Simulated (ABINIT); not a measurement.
## AgBr (F-43m): G0W0 with ABINIT, start to end

How does a plane-wave GW calculation on AgBr (F-43m) run from the first input to the gap?

Method: LDA and many-body steps on it, plane waves, in ABINIT 10.8.3.

**1. The structure**

It takes space group F-43m (No. 216, cubic). Conventional cell: a = 6.240 Å, b = 6.240 Å, c = 6.240 Å, α = 90.00°, β = 90.00°, γ = 90.00°. Ag has 4 Br at 2.70 Å nearest. Nearest to Br lie 4 Ag at 2.70 Å. Farther neighbours and most contacts between anions are not listed.

Coordinates:

```cif
data_structure
_symmetry_space_group_name_H-M 'F-43m'
_symmetry_Int_Tables_number 216
_cell_length_a 6.2398
_cell_length_b 6.2398
_cell_length_c 6.2398
_cell_angle_alpha 90.000
_cell_angle_beta 90.000
_cell_angle_gamma 90.000
_cell_volume 242.95
loop_
_atom_site_label
_atom_site_type_symbol
_atom_site_symmetry_multiplicity
_atom_site_Wyckoff_symbol
_atom_site_fract_x
_atom_site_fract_y
_atom_site_fract_z
_atom_site_occupancy
Ag1 Ag 4 a 0.00000 0.00000 0.00000 1
Br1 Br 4 c 0.25000 0.25000 0.25000 1
```

The cell and positions are those that the Materials Project relaxed with its own functionals (PBE, PBE+U or r2SCAN), kept fixed. This is not the form that AgBr usually takes at ambient conditions.

**2. Ground state**

This step: ABINIT 10.8.3; DFT, LDA, plane waves, norm-conserving pseudopotentials.

The ground-state density comes first.

Contents of run.abi:

```
acell 3*1.0 Angstrom
rprim 
  -0.000000000000 3.119896340000 3.119896340000
  3.119896340000 -0.000000000000 3.119896340000
  3.119896340000 3.119896340000 -0.000000000000
ntypat 2
znucl 47 35
natom 2
typat 1 2
xred 
  0.000000000000 0.000000000000 0.000000000000
  0.750000000000 0.750000000000 0.750000000000
pp_dirpath "pseudos"
pseudos "Ag.upf, Br.upf"
ecut 39
ngkpt 6 6 6
nshiftk 1
shiftk 0 0 0
kptopt 1
chksymbreak 0
nband 18
occopt 1
tolvrs 1e-10
nstep 60
prtwf 0
optforces 0
optstress 0
indata_prefix "in"
outdata_prefix "out"
tmpdata_prefix "tmp"
```

Launch:

```sh
$ OMP_NUM_THREADS=1 mpirun -n 4 abinit run.abi > log
```

Numbers of over 12 decimals in the logs are rounded to 6 here.

What it wrote:

```text
.Version 10.8.3 of ABINIT. v10.8.2 released Aug 2026.

 Symmetries : space group F-4 3 m (#216); Bravais cF (face-center cubic)
================================================================================
 Values of the parameters that define the memory need of the present run
     intxc =       0    ionmov =       0      iscf =       7    lmnmax =       6
     lnmax =       6     mgfft =      48  mpssoang =       3    mqgrid =    3001
     natom =       2  nloc_mem =       1    nspden =       1   nspinor =       1
    nsppol =       1      nsym =      24    n1xccc =    2501    ntypat =       2
    occopt =       1   xclevel =       1
-    mband =          18        mffmem =           1         mkmem =           4
       mpw =        4785          nfft =      110592          nkpt =          16
================================================================================
  Rough estimation (10% accuracy) of disk space for files :
================================================================================

--------------------------------------------------------------------------------
------------- Echo of variables that govern the present computation ------------
--------------------------------------------------------------------------------
 -outvars: echo values of preprocessed input variables --------
            acell      1.8897261259E+00  1.8897261259E+00  1.8897261259E+00 Bohr

      chksymbreak           0
             ecut      3.90000000E+01 Hartree
-          fftalg         312

              ixc       -1012
              kpt      0.00000000E+00  0.00000000E+00  0.00000000E+00
                       1.66666667E-01  0.00000000E+00  0.00000000E+00
                       3.33333333E-01  0.00000000E+00  0.00000000E+00
                       5.00000000E-01  0.00000000E+00  0.00000000E+00
                       1.66666667E-01  1.66666667E-01  0.00000000E+00
                       3.33333333E-01  1.66666667E-01  0.00000000E+00
                       5.00000000E-01  1.66666667E-01  0.00000000E+00
                      -3.33333333E-01  1.66666667E-01  0.00000000E+00
                      -1.66666667E-01  1.66666667E-01  0.00000000E+00
   [... 5 further rows ...]
                      -3.33333333E-01  3.33333333E-01  1.66666667E-01
                      -3.33333333E-01  5.00000000E-01  1.66666667E-01
         kptrlatt        6    0    0      0    6    0      0    0    6
          kptrlen      5.00270945E+01
P           mkmem           4
            natom           2
            nband          18
            ngfft          48      48      48
             nkpt          16
            nstep          60
             nsym          24
           ntypat           2
              occ      2.000000  2.000000  2.000000  2.000000  2.000000  2.000000
                       2.000000  2.000000  2.000000  2.000000  2.000000  2.000000
                       2.000000  0.000000  0.000000  0.000000  0.000000  0.000000
        optforces           0
        optstress           0
            prtwf           0
            rprim     -0.0000000000E+00  3.1198963400E+00  3.1198963400E+00
[...]
spgroup         216

           tolvrs      1.00000000E-10

             xred      0.0000000000E+00  0.0000000000E+00  0.0000000000E+00
[...]
znucl       47.00000   35.00000

================================================================================

 chkinp: Checking input parameters for consistency.

================================================================================
== DATASET  1 ==================================================================
-   mpi_nproc: 4, omp_nthreads: 1 (-1 if OMP is not activated)

--- !DatasetInfo
iteration_state: {dtset: 1, }
dimensions: {natom: 2, nkpt: 16, mband: 18, nsppol: 1, nspinor: 1, nspden: 1, mpw: 4785, }
cutoff_energies: {ecut:  39.0, pawecutdg:  -1.0, }
electrons: {nelect:   2.60000000E+01, charge:   0.00000000E+00, occopt:   1.00000000E+00, tsmear:   1.00000000E-02, }

 Real(R)+Recip(G) space primitive vectors, cartesian coordinates (Bohr,Bohr^-1):
 R(1)=  0.0000000  5.8957496  5.8957496  G(1)= -0.0848069  0.0848069  0.0848069
 R(2)=  5.8957496  0.0000000  5.8957496  G(2)=  0.0848069 -0.0848069  0.0848069
 R(3)=  5.8957496  5.8957496  0.0000000  G(3)=  0.0848069  0.0848069 -0.0848069
 Unit cell volume ucvol=  4.0987091E+02 bohr^3
 Angles (23,13,12)=  6.00000000E+01  6.00000000E+01  6.00000000E+01 degrees

 getcut: wavevector=  0.0000  0.0000  0.0000  ngfft=  48  48  48
         ecut(hartree)=     39.000   => boxcut(ratio)=   2.04781

--- Pseudopotential description ------------------------------------------------
- Ag Generated using ONCVPSP code by D. R. Hamann
- 47.00000  19.00000  180309                  znucl, zion, pspdat
12 -1012 2 -1 1484                            pspcod,pspxc,lmax,lloc,mmax
     nproj     2     2     2
  pspatm : epsatm=   27.75151743
         --- l  ekb(1:nproj) -->
[...]
pspatm: atomic psp has been read  and splines computed

- Br Generated using ONCVPSP code by D. R. Hamann
- 35.00000   7.00000  180309                  znucl, zion, pspdat
12 -1012 2 -1 1084                            pspcod,pspxc,lmax,lloc,mmax
     nproj     2     2     2
  pspatm : epsatm=   10.24179696
         --- l  ekb(1:nproj) -->
[...]
2    2.423121    0.400160
 pspatm: atomic psp has been read  and splines computed

   9.87826174E+02                                ecore*ucvol(ha*bohr**3)
--------------------------------------------------------------------------------

_setup2: Arith. and geom. avg. npw (full set) are    4766.199    4766.187

================================================================================

--- !BeginCycle
iteration_state: {dtset: 1, }
solver: {iscf: 7, nstep: 60, nline: 4, wfoptalg: 0, }
tolerances: {tolvrs: 1.00E-10, }

     iter   Etot(hartree)      deltaE(h)  residm     vres2
 ETOT  1  -170.42518666314    -1.704E+02 2.047E-01 1.844E+02
 ETOT  2  -170.75361170703    -3.284E-01 6.020E-02 1.935E+02
 ETOT  3  -170.78140024139    -2.779E-02 2.019E-03 4.472E+00
 ETOT  4  -170.78157657941    -1.763E-04 2.707E-04 2.053E+00
 ETOT  5  -170.78180286942    -2.263E-04 3.300E-04 2.638E-03
 ETOT  6  -170.78180338570    -5.163E-07 6.496E-05 1.886E-04
 ETOT  7  -170.78180339602    -1.032E-08 6.243E-05 2.954E-05
 ETOT  8  -170.78180339788    -1.866E-09 1.167E-05 5.127E-06
 ETOT  9  -170.78180339842    -5.363E-10 1.143E-05 3.099E-09
 ETOT 10  -170.78180339842     2.359E-12 2.122E-06 1.045E-10
 ETOT 11  -170.78180339842    -1.023E-12 2.175E-06 1.472E-11

 At SCF step   11       vres2   =  1.47E-11 < tolvrs=  1.00E-10 =>converged.

--- !ResultsGS
iteration_state: {dtset: 1, }
comment   : Summary of ground state results
lattice_vectors:
- [ -0.0000000,   5.8957496,   5.8957496, ]
- [  5.8957496,  -0.0000000,   5.8957496, ]
- [  5.8957496,   5.8957496,  -0.0000000, ]
lattice_lengths: [   8.33785,    8.33785,    8.33785, ]
lattice_angles: [ 60.000,  60.000,  60.000, ] # degrees, (23, 13, 12)
lattice_volume:   4.0987091E+02
convergence: {deltae: -1.023E-12, res2:  1.472E-11, residm:  2.175E-06, diffor:  0.000E+00, }
etotal    :  -1.70781803E+02
entropy   :   0.00000000E+00
fermie    :   7.87790950E-02
cartesian_stress_tensor: null
pressure_GPa: null
xred      :
- [  0.0000E+00,   0.0000E+00,   0.0000E+00, Ag]
- [  7.5000E-01,   7.5000E-01,   7.5000E-01, Br]
cartesian_forces: null
force_length_stats: {min: null, max: null, mean: null, }

 Integrated electronic density in atomic spheres:
 ------------------------------------------------
 Atom  Sphere_radius  Integrated_density
    1        2.00000         16.34426474
    2        2.00000          4.15785361
================================================================================

 ----iterations are completed or convergence reached----

 Mean square residual over all n,k,spin=   77.446E-10; max=  21.749E-07
 reduced coordinates (array xred) for    2 atoms
       0.000000000000      0.000000000000      0.000000000000
       0.750000000000      0.750000000000      0.750000000000
 rms dE/dt=  0.0000E+00; max dE/dt=  0.0000E+00; dE/dt below (all hartree)
    1       0.000000000000      0.000000000000      0.000000000000
    2       0.000000000000      0.000000000000      0.000000000000

 cartesian coordinates (angstrom) at end:
    1      0.000000     0.000000     0.000000
    2      4.679845     4.679845     4.679845
 length scales=  1.889726125908  1.889726125908  1.889726125908 bohr
              =  1.000000000000  1.000000000000  1.000000000000 angstroms
 prteigrs : about to open file out_EIG
 Fermi (or HOMO) energy (hartree) =   0.07878   Average Vxc (hartree)=  -0.33475
 Eigenvalues (hartree) for nkpt=  16  k points:
 kpt#   1, nband= 18, wtk=  0.00463, kpt=  0.0000  0.0000  0.0000 (reduced coord)
  -3.22026   -1.88226   -1.88226   -1.88226   -0.46262   -0.06772   -0.06772   -0.06772
  -0.01130   -0.01130    0.07878    0.07878    0.07878    0.10765    0.33852    0.33852
   0.33852    0.47651
 prteigrs : prtvol=0 or 1, do not print more k-points.

--- !EnergyTerms
iteration_state     : {dtset: 1, }
comment             : Components of total free energy in Hartree
kinetic             :  5.74931247460643E+01
hartree             :  6.03920773230457E+01
xc                  : -2.81744463024547E+01
Ewald energy        : -8.87549740052056E+01
psp_core            :  2.41009098255622E+00
local_psp           : -1.74039940642558E+02
non_local_psp       : -1.07735499866885E-01
total_energy        : -1.70781803398419E+02
total_energy_eV     : -4.64720961605957E+03
band_energy         : -1.88740926569778E+01

== END DATASET(S) ==============================================================
================================================================================

 -outvars: echo values of variables after computation  --------
           etotal     -1.7078180340E+02
            nband          18
             nkpt          16
          spgroup         216
 [... the other variables as echoed above ...]

 Calculation completed.
```

Wall time 14 s (4 MPI ranks of Arm Neoverse V1, shared host); peak memory 0.35 GiB; 56 s of CPU time.

Numbers from this step:

* total energy: -4647.2096 eV
* gap: 0.7856 eV
* k of the valence top: 0, 0, 0
* k of the conduction bottom: 0, 0, 0
* least direct gap: 0.7856 eV

The gap is direct, at Γ.

(Part 1 of 3 ends here.)

[Paths, hosts, dates, memory and timing lines, banners, echoed tables and standing remarks are left out of the program output.]

[Logs are printed without paths, hosts, clocks, repeated set-up lines and the standing remarks that a program may print on its own settings, such as how far it seeks lower states.]

[Runs of the session that timed out or met a known fault of the program may be left out.]

[Hosts, paths, dates, database ids (printed as entryN), source tags and the programs' standing remarks are cut or masked in the printed files.]

[G0W0 gaps are taken among the corrected bands and points alone; a level outside them can change the order at an edge.]

[Where the unnamed code stands beside ABINIT at settings called matched, ABINIT's density can come from a denser mesh and the files from another edition; pairs whose starting gaps differed by over 0.03 eV were left out, so agreement reads better than it is.]
